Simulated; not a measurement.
**H_Br in KBr (Fm-3m), charge +1**

Wanted: the geometry of H_Br at charge +1 in KBr (Fm-3m), and the states that it brings. We take a cell of 54 host atoms with 1 Br taken out and 1 H put in.

Program: an electronic-structure code. Level of theory: plane-wave PAW DFT, PBEsol and HSE06; relaxation and single points of a defect supercell at fixed charge in a uniform background. Results are calculated unless marked as measured.

Report form: the programs' logs are mostly left out.

In doubt: a hybrid run on one k-point (steps 3, 4), which bears on gaps, levels and energies.

### 1. Starting point

The cell holds 54 atoms: 27 K, 26 Br and 1 H. Its edges and angles: a = 13.895 Å, b = 13.895 Å, c = 13.895 Å, α = 60.0°, β = 60.0°, γ = 60.0°. It derives from KBr (space group Fm-3m). Nearest the centre at fractional (0.500, 0.500, 0.500): H28 at 0.00 Å, K51 at 3.27 Å, K47 at 3.27 Å, K35 at 3.27 Å, K45 at 3.27 Å, K29 at 3.27 Å, K33 at 3.27 Å, Br10 at 4.63 Å. The cell carries charge +1.

Coordinates:

```xyz
54
Lattice="0.0000 9.8249 9.8249 9.8249 0.0000 9.8249 9.8249 9.8249 0.0000" Properties=species:S:1:pos:R:3 pbc="T T T"
K     0.0000    0.0000    0.0000
Br    3.2750    3.2750    3.2750
K     3.2750    3.2750    0.0000
Br    6.5499    6.5499    3.2750
K     6.5499    6.5499    0.0000
Br    9.8249    9.8249    3.2750
K     3.2750    0.0000    3.2750
Br    6.5499    3.2750    6.5499
K     6.5499    3.2750    3.2750
Br    9.8249    6.5499    6.5499
K     9.8249    6.5499    3.2750
Br   13.0999    9.8249    6.5499
K     6.5499    0.0000    6.5499
Br    9.8249    3.2750    9.8249
K     9.8249    3.2750    6.5499
Br   13.0999    6.5499    9.8249
K    13.0999    6.5499    6.5499
Br   16.3748    9.8249    9.8249
K     0.0000    3.2750    3.2750
Br    3.2750    6.5499    6.5499
K     3.2750    6.5499    3.2750
Br    6.5499    9.8249    6.5499
K     6.5499    9.8249    3.2750
Br    9.8249   13.0999    6.5499
K     3.2750    3.2750    6.5499
Br    6.5499    6.5499    9.8249
K     6.5499    6.5499    6.5499
H     9.8249    9.8249    9.8249
K     9.8249    9.8249    6.5499
Br   13.0999   13.0999    9.8249
K     6.5499    3.2750    9.8249
Br    9.8249    6.5499   13.0999
K     9.8249    6.5499    9.8249
Br   13.0999    9.8249   13.0999
K    13.0999    9.8249    9.8249
Br   16.3748   13.0999   13.0999
K     0.0000    6.5499    6.5499
Br    3.2750    9.8249    9.8249
K     3.2750    9.8249    6.5499
Br    6.5499   13.0999    9.8249
K     6.5499   13.0999    6.5499
Br    9.8249   16.3748    9.8249
K     3.2750    6.5499    9.8249
Br    6.5499    9.8249   13.0999
K     6.5499    9.8249    9.8249
Br    9.8249   13.0999   13.0999
K     9.8249   13.0999    9.8249
Br   13.0999   16.3748   13.0999
K     6.5499    6.5499   13.0999
Br    9.8249    9.8249   16.3748
K     9.8249    9.8249   13.0999
Br   13.0999   13.0999   16.3748
K    13.0999   13.0999   13.0999
Br   16.3748   16.3748   16.3748
```

The host's dielectric constants go in as inputs: 2.62 for the electrons alone, 5.31 with the ions, from a response run on this crystal (DFPT, PBEsol) at that run's own cell.

The cell's shortest repeat is 13.9 Å.

The total moment is held at 1 μB.

### 2. Relaxing the atoms, PBEsol

Random displacements of about 0.05 Å break the site symmetry at the start, so that the relaxation can reach a distorted minimum if there is one. Forces are taken at one point at (¼, ¼, ¼). The cell holds 1 electron fewer than the neutral one, with a uniform background that keeps it neutral on the whole. The electron count is odd, so at least one spin is unpaired; this run locks the moment at 1 μB.

Contents of qp1_M1.relax/input.yaml:

```yaml
crystal:
  lattice:
    - [0.0, 3.27496591, 3.27496591]
    - [3.27496591, 0.0, 3.27496591]
    - [3.27496591, 3.27496591, 0.0]
  atoms:
    - { symbol: K, position: [0.0, 0.0, 0.0] }
    - { symbol: Br, position: [0.5, 0.5, 0.5] }
  supercell: [3, 3, 3]
  defects: [{ substitution: { at: 27, symbol: H } }]
total_charge: 1
basis:
  ecutwfc: 420
  xc_grid: 2
hamiltonian:
  xc: pbesol
  pseudopotentials: { kind: paw, paw: { folder: soft_1 }, xc_functional: pbe }
kpoints:
  mp_grid: { grid: [1, 1, 1], shift: [0.25, 0.25, 0.25] }
magnetization:
  spin_polarized: true
  initial_magnetization: 1
  spin_locking: { lock_magnetization: hard }
scf:
  occupations: { method: fixed }
  max_iter: 100
output:
  forces: true
  charged_corrections:
    epsilon: 2.62
    static_epsilon: 5.31
    defect_position: [0.5, 0.5, 0.5]
relax:
  f_tol: 0.02
  max_steps: 60
  random_displacement: { amplitude: 0.05, seed: 2291 }
checkpoint:
  write: "../qp1_M1.relax.run"
  compress: false
  write_wavefunctions: true
  write_every: 100000
```

On the command line:

```
$ dft run input.yaml --threads 4 --pin off --max-ram 14131MiB --backend cpu --events-out ev --progress --plain --runs-dir out
```

It took 4 min on 4 threads of Arm Neoverse V1, shared host; peak memory 5 GiB; 16 min of CPU time.

The steps of the relaxation:

| step | energy less that of the first step (eV) | largest force component (eV/Å) |
| --- | --- | --- |
| 1 | 0.0000 | 0.3584 |
| 2 | -0.4445 | 0.2192 |
| 3 | -0.4894 | 0.2077 |
| 4 | -0.5267 | 0.0148 |
| 5 | -0.5267 | 0.0152 |

The atoms that moved most (Å, from the sites as typed, ahead of the random displacement, the mean shift of all atoms taken out):

```csv
atom,dx,dy,dz,length
K51,0.001,-0.002,0.248,0.248
K47,0.002,0.247,0.000,0.247
K35,0.246,-0.001,-0.004,0.246
K33,-0.001,-0.243,-0.001,0.243
K45,-0.242,0.000,-0.002,0.242
K29,0.000,-0.001,-0.242,0.242
Br46,-0.001,-0.059,-0.057,0.082
Br34,-0.056,-0.001,-0.059,0.081
```

The largest force component ends at 0.0152 eV/Å, within the tolerance of 0.02 eV/Å. The energy fell by 0.53 eV, counted from the randomly displaced start.

Neighbours of H28 at the end:

```csv
atom,distance (Å)
K47,3.467
K51,3.473
K45,3.496
K35,3.544
K29,3.568
K33,3.574
Br46,4.475
Br40,4.497
Br44,4.499
Br30,4.529
Br34,4.531
Br24,4.551
```

### 3. Relaxation, HSE06

A change of functional changes the forces, most of all where a carrier localises, so the structure is relaxed again under HSE06.

The sampling is now the zone centre alone.

Contents of qp1_M1.hrelax/input.yaml:

```yaml
crystal:
  checkpoint: "../qp1_M1.relax.run"
  host: checkpoint
total_charge: 1
basis:
  ecutwfc: 420
  xc_grid: 2
hamiltonian:
  xc: hse06
  pseudopotentials: { kind: paw, paw: { folder: soft_1 } }
kpoints:
  mp_grid: { grid: [1, 1, 1] }
magnetization:
  spin_polarized: true
  initial_magnetization: 1
  spin_locking: { lock_magnetization: hard }
scf:
  occupations: { method: fixed }
  max_iter: 100
output:
  forces: true
  charged_corrections:
    epsilon: 2.62
    static_epsilon: 5.31
    defect_position: [0.5, 0.5, 0.5]
relax:
  f_tol: 0.03
  max_steps: 40
  escape_saddle: false
checkpoint:
  read: "../qp1_M1.relax.run"
  write: "../qp1_M1.hrelax.run"
  compress: false
  write_wavefunctions: true
  write_every: 100000
```

Run time: 11 min. Hardware: 4 threads; peak memory 4.4 GiB; 43 min of CPU time.

The steps of the relaxation:

```csv
step,energy less that of the first step (eV),largest force component (eV/Å)
1,0.0000,0.0491
2,-0.0036,0.0039
```

The atoms that moved most (Å):

```
atom      dx      dy      dz  length
 K51   0.000   0.000  -0.026   0.026
 K47  -0.001  -0.025   0.000   0.025
 K35  -0.025   0.000   0.002   0.025
 K33   0.001   0.023   0.000   0.023
 K29   0.000   0.000   0.022   0.022
 K45   0.022   0.000   0.000   0.022
 Br6   0.001   0.001   0.012   0.012
Br42   0.000  -0.012   0.000   0.012
```

The largest force component ends at 0.0039 eV/Å, within the tolerance of 0.03 eV/Å. The energy fell by 0.00 eV.

Neighbours of H28 at the end:

```csv
atom,distance (Å)
K47,3.446
K51,3.451
K45,3.474
K35,3.519
K29,3.543
K33,3.548
Br46,4.480
Br40,4.499
Br44,4.502
Br30,4.531
Br34,4.534
Br24,4.549
Br32,4.557
```

### 4. Single point on the relaxed structure

The energy is taken again at one point at (¼, ¼, ¼), on the same structure. This run also reports how far each state near the gap is spread, and the spin density at the nuclei.

The sampling is now one point at (¼, ¼, ¼).

Contents of qp1_M1.hybq/input.yaml:

```yaml
crystal:
  checkpoint: "../qp1_M1.hrelax.run"
  host: checkpoint
total_charge: 1
basis:
  ecutwfc: 420
  xc_grid: 2
hamiltonian:
  xc: hse06
  pseudopotentials: { kind: paw, paw: { folder: soft_1 } }
kpoints:
  mp_grid: { grid: [1, 1, 1], shift: [0.25, 0.25, 0.25] }
magnetization:
  spin_polarized: true
  initial_magnetization: 1
  spin_locking: { lock_magnetization: hard }
scf:
  occupations: { method: fixed }
  max_iter: 100
output:
  forces: true
  charged_corrections:
    epsilon: 2.62
    static_epsilon: 5.31
    defect_position: [0.5, 0.5, 0.5]
  eigenvalues: true
  eigenstates: { localisation: true }
  populations: true
  efg: {}
  write_density: true
  write_potential: true
  volumetric_format: npy
checkpoint:
  read: "../qp1_M1.hrelax.run"
  write: "../qp1_M1.hybq.run"
  compress: false
  write_wavefunctions: false
  write_every: 100000
```

The job ended after 17 min (4 threads; peak memory 7.1 GiB; 66 min of CPU time).

Under HSE06 at one point at (¼, ¼, ¼) the largest force component on this structure is 0.01 eV/Å.

States next to the filling edge at the first k-point, on the run's own zero (eigenstates.tsv). The participation number counts the atoms that a state is spread over, of 54; bands count from 0.

| spin | band | energy (eV) | occupation | participation | largest share on | share |
| --- | --- | --- | --- | --- | --- | --- |
| down | 206 | 0.118 | 1.00 | 15.1 | Br4 | 0.09 |
| down | 207 | 0.144 | 1.00 | 17.8 | Br8 | 0.10 |
| down | 208 | 0.144 | 1.00 | 17.7 | Br36 | 0.11 |
| down | 209 | 0.205 | 1.00 | 23.5 | Br2 | 0.08 |
| down | 210 | 0.283 | 1.00 | 24.8 | Br8 | 0.07 |
| down | 211 | 0.283 | 1.00 | 24.8 | Br4 | 0.06 |
| down | 212 | 4.196 | 0.00 | 1.9 | H28 | 0.73 |
| down | 213 | 6.295 | 0.00 | 51.4 | H28 | 0.04 |
| down | 214 | 7.133 | 0.00 | 31.9 | H28 | 0.11 |
| down | 215 | 7.304 | 0.00 | 14.4 | H28 | 0.20 |
| down | 216 | 7.305 | 0.00 | 14.4 | H28 | 0.20 |
| up | 207 | 0.118 | 1.00 | 15.0 | Br4 | 0.09 |
| up | 208 | 0.144 | 1.00 | 17.7 | Br8 | 0.10 |
| up | 209 | 0.144 | 1.00 | 17.6 | Br36 | 0.11 |
| up | 210 | 0.206 | 1.00 | 23.5 | Br2 | 0.08 |
| up | 211 | 0.283 | 1.00 | 24.7 | Br8 | 0.07 |
| up | 212 | 0.283 | 1.00 | 24.7 | Br36 | 0.07 |
| up | 213 | 6.149 | 0.00 | 52.4 | H28 | 0.04 |
| up | 214 | 6.977 | 0.00 | 15.0 | H28 | 0.22 |
| up | 215 | 7.094 | 0.00 | 8.2 | H28 | 0.31 |
| up | 216 | 7.096 | 0.00 | 8.2 | H28 | 0.31 |
| up | 217 | 7.470 | 0.00 | 35.8 | H28 | 0.11 |

Under HSE06 at one point at (¼, ¼, ¼), the highest filled state is spin down, spread over 25 of 54 atoms, and the lowest empty one, 3.91 eV above it, is spin down, spread over 2 of 54 atoms.

Valence electrons by atom (Löwdin), nearest atoms first, with the excess over far atoms of the same element, which can also hold differences between inequivalent host sites (the log counts sites from 0):

| atom | distance from the centre (Å) | electrons | excess |
| --- | --- | --- | --- |
| H28 | 0.07 | 0.965 | - |
| K45 | 3.49 | 8.252 | -0.008 |
| K47 | 3.49 | 8.252 | -0.008 |
| K51 | 3.50 | 8.252 | -0.008 |
| K29 | 3.50 | 8.251 | -0.009 |
| K33 | 3.50 | 8.251 | -0.009 |
| K35 | 3.50 | 8.252 | -0.008 |
| Br40 | 4.55 | 7.686 | 0.001 |

The largest moments in the atoms' spheres: H28 0.92, Br46 0.00, Br30 0.00, Br34 0.00, Br40 0.00, Br44 0.00 μB.

Contact couplings A = (2/3) μ0 ge μB gN μN ρs / (2S h), for each element's most abundant magnetic isotope:

| atom | isotope | distance from the centre (Å) | contact spin density (e/Å³) | A (MHz) |
| --- | --- | --- | --- | --- |
| H28 | 1H | 0.07 | 2.18 | 1442.0 |
| Br46 | 79Br | 4.55 | 0.00506 | 0.8 |
| Br40 | 79Br | 4.55 | 0.00471 | 0.8 |
| Br44 | 79Br | 4.55 | 0.00467 | 0.8 |
| Br30 | 79Br | 4.55 | 0.00432 | 0.7 |
| Br34 | 79Br | 4.55 | 0.00429 | 0.7 |
| Br24 | 79Br | 4.55 | 0.00403 | 0.7 |
| Br32 | 79Br | 4.55 | 0.00392 | 0.7 |
| Br22 | 79Br | 4.55 | 0.00380 | 0.6 |
| Br26 | 79Br | 4.55 | 0.00378 | 0.6 |

Spin density in the ac plane at fractional y = 0.500, through the centre, with atoms of Br and H within 0.45 Å of it.

Values in units of 1e-1 e/Å³, 13 rows by 16 columns, each cell a mean:
```
0.0 0.0 0.0 0.0 0.0 0.0 0.0 0.0 0.0 0.0 0.0 0.0 0.0 0.0 0.0 0.0
0.0 0.0 0.0 0.0 0.0 0.0 0.0 0.0 0.0 0.0 0.0 0.0 0.0 0.0 0.0 0.0
0.0 0.0 0.0 0.0 0.0 0.0 0.0 0.0 0.0 0.0 0.0 0.0 0.0 0.0 0.0 0.0
0.0 0.0 0.0 0.0 0.0 0.0 0.0 0.0 0.0 0.0 0.0 0.0 0.0 0.0 0.0 0.0
0.0 0.0 0.0 0.0 0.0 0.0 0.0 0.0 0.0 0.0 0.0 0.0 0.0 0.0 0.0 0.0
0.0 0.0 0.0 0.0 0.0 0.0 0.2 1.0 0.6 0.0 0.0 0.0 0.0 0.0 0.0 0.0
0.0 0.0 0.0 0.0 0.0 0.0 0.1 2.3 5.5 0.5 0.0 0.0 0.0 0.0 0.0 0.0
0.0 0.0 0.0 0.0 0.0 0.0 0.0 0.1 0.6 0.3 0.0 0.0 0.0 0.0 0.0 0.0
0.0 0.0 0.0 0.0 0.0 0.0 0.0 0.0 0.0 0.0 0.0 0.0 0.0 0.0 0.0 0.0
0.0 0.0 0.0 0.0 0.0 0.0 0.0 0.0 0.0 0.0 0.0 0.0 0.0 0.0 0.0 0.0
0.0 0.0 0.0 0.0 0.0 0.0 0.0 0.0 0.0 0.0 0.0 0.0 0.0 0.0 0.0 0.0
0.0 0.0 0.0 0.0 0.0 0.0 0.0 0.0 0.0 0.0 0.0 0.0 0.0 0.0 0.0 0.0
0.0 0.0 0.0 0.0 0.0 0.0 0.0 0.0 0.0 0.0 0.0 0.0 0.0 0.0 0.0 0.0
```
Columns run along a (13.9 Å), rows up along c (13.9 Å). Atoms in or near the plane, at fractional coordinates: Br at (0.17, 0.17), Br at (0.17, 0.50), Br at (0.17, 0.83), Br at (0.50, 0.17), H at (0.51, 0.50), Br at (0.50, 0.83), Br at (0.83, 0.17), Br at (0.83, 0.50), Br at (0.83, 0.83).

Valence density in the ac plane at fractional y = 0.500, through the centre, with atoms of Br and H within 0.45 Å of it. It is the smooth field of the valence electrons, not physical close to the nuclei.

Ten even steps from '0' (0.0 e/Å³) to '9' (1.1 e/Å³), each cell a mean:
```
000000000000000000000000000000000000000
000122110000000112210000000012332100000
001378863100000147885200000014898631000
001388258410000149726831000014961584100
000148638831000015854972000001486597300
000012578631000001368863100000125775210
000000112210000000011221000000000111100
000000000000000000000000000000000000000
000000000000000000000000000000000000000
001233210000000000000000000012332100000
001379873100000000110000000025898520000
001388148510000000375100000015951783100
000138758831000000135200000002585696200
000002467631000000000000000000135774200
000000011110000000000000000000000111100
000000000000000000000000000000000000000
000000000000000000000000000000000000000
001233210000000123431000000013432100000
001489863100000158987310000026988631000
001496158410000138704851000014950683100
000148659720000014776973000001587796200
000012577521000000246652100000124664200
000000011110000000001111000000000111000
000000000000000000000000000000000000000
```
Columns run along a (13.9 Å), rows up along c (13.9 Å). Atoms in or near the plane, at fractional coordinates: Br at (0.17, 0.17), Br at (0.17, 0.50), Br at (0.17, 0.83), Br at (0.50, 0.17), H at (0.51, 0.50), Br at (0.50, 0.83), Br at (0.83, 0.17), Br at (0.83, 0.50), Br at (0.83, 0.83).

Electrostatic potential energy in the ac plane at fractional y = 0.500, through the centre, with atoms of Br and H within 0.45 Å of it. With pseudopotentials it is smooth inside the atoms' cores, unlike the true potential.

Ten even steps from '0' (-58 eV) to '9' (7 eV), each cell a mean:
```
999999999999999999999999999999999999999
999999999999999999999999999999999999999
999974579999999986457999999998534799999
999950004899999984001589999998400048999
999984101599999997300269999999841026999
999999755799999999975579999999998668999
999999999999999999999999999999999999999
999999999999999999999999999999999999999
999999999999999999999999999999999999999
999999999999999999999999999999999999999
999963468999999999999999999998535799999
999960003899999999746899999998300159999
999995101599999999976899999999730027999
999999866799999999999999999999997668999
999999999999999999999999999999999999999
999999999999999999999999999999999999999
999999999999999999999999999999999999999
999999999999999998899999999999889999999
999853479999999985236899999998423699999
999840004899999985000489999998300058999
999984101699999998510269999999841037999
999999866899999999987789999999998778999
999999999999999999999999999999999999999
999999999999999999999999999999999999999
```
Columns run along a (13.9 Å; values clipped at the 3rd and 97th percentile), rows up along c (13.9 Å). Atoms in or near the plane, at fractional coordinates: Br at (0.17, 0.17), Br at (0.17, 0.50), Br at (0.17, 0.83), Br at (0.50, 0.17), H at (0.51, 0.50), Br at (0.50, 0.83), Br at (0.83, 0.17), Br at (0.83, 0.50), Br at (0.83, 0.83).

From the caveats of place-levels on the HSE06 run of this state at one point at (¼, ¼, ¼), each cut to its opening words:

- charge +1 (1 μB): how wide its charge is, is not read beside other atoms or cores, and a band state would take no correction
- charge +1 (1 μB): its alignment with the host at atomic sites is doubtful: the cell is too small to show whether the defect's potential has decayed: take a larger one
- charge +1 (1 μB): flagged: stability check not made

### 5. Results

* charge: +1
* total moment: 1.00 μB, locked in the input
* energy gained in the first finished relaxation of this state as set up: 0.53 eV, from the randomly displaced start
* largest displacement from the ideal sites (HSE06): 0.22 Å, counted against the far atoms
* neighbours of H28 (HSE06): K 3.45, K 3.45, K 3.47, K 3.52, K 3.54, K 3.55 Å
* correction by place-levels, image charge and alignment (HSE06): 0.20 eV
* move of H28 off its site: 0.08 Å
* highest filled state at the first k-point: spin down, spread over 25 of 54 atoms
* lowest empty state at the first k-point: 3.91 eV above it, spin down, spread over 2 of 54 atoms
* largest moment in an atom's sphere: 0.92 μB on H28, 0.1 Å from the centre
* largest contact hyperfine coupling: 1442 MHz (1H, H28)

What this shows: At charge +1 the cell relaxes by 0.53 eV from its start (a figure that depends in part on that start) in its first finished relaxation; after the last one (HSE06) atoms stand up to 0.22 Å from the ideal sites; at the first k-point the highest filled state is spread over 25 of 54 atoms and the lowest empty one lies 3.91 eV above it. place-levels (HSE06) holds charge +1 at 1 μB, and puts (+1/0) at 1.49 eV above the valence top, with a gap of 5.67 eV. The energy fell by 0.527 eV from the randomly displaced start; against the sites as typed, K51 ends farthest off, by 0.25 Å, once the mean shift is taken out. Under HSE06, first to last step the energy falls by 0.004 eV; the largest move, 0.026 Å, is that of K51. Keep in mind: one k-point off the zone centre stands for the whole zone.

[Logs are printed without paths, hosts, clocks, repeated set-up lines and the standing remarks that a program may print on its own settings, such as how far it seeks lower states.]

[Hosts, paths, dates, database ids (printed as entryN), source tags and the programs' standing remarks are cut or masked in the printed files.]

[A defect's name tells the site on which it was built; relaxed atoms can leave that site.]

[For some hosts the program warned that the k-mesh of the response run may be too coarse for force constants and the static dielectric constant; such warnings are not shown here.]
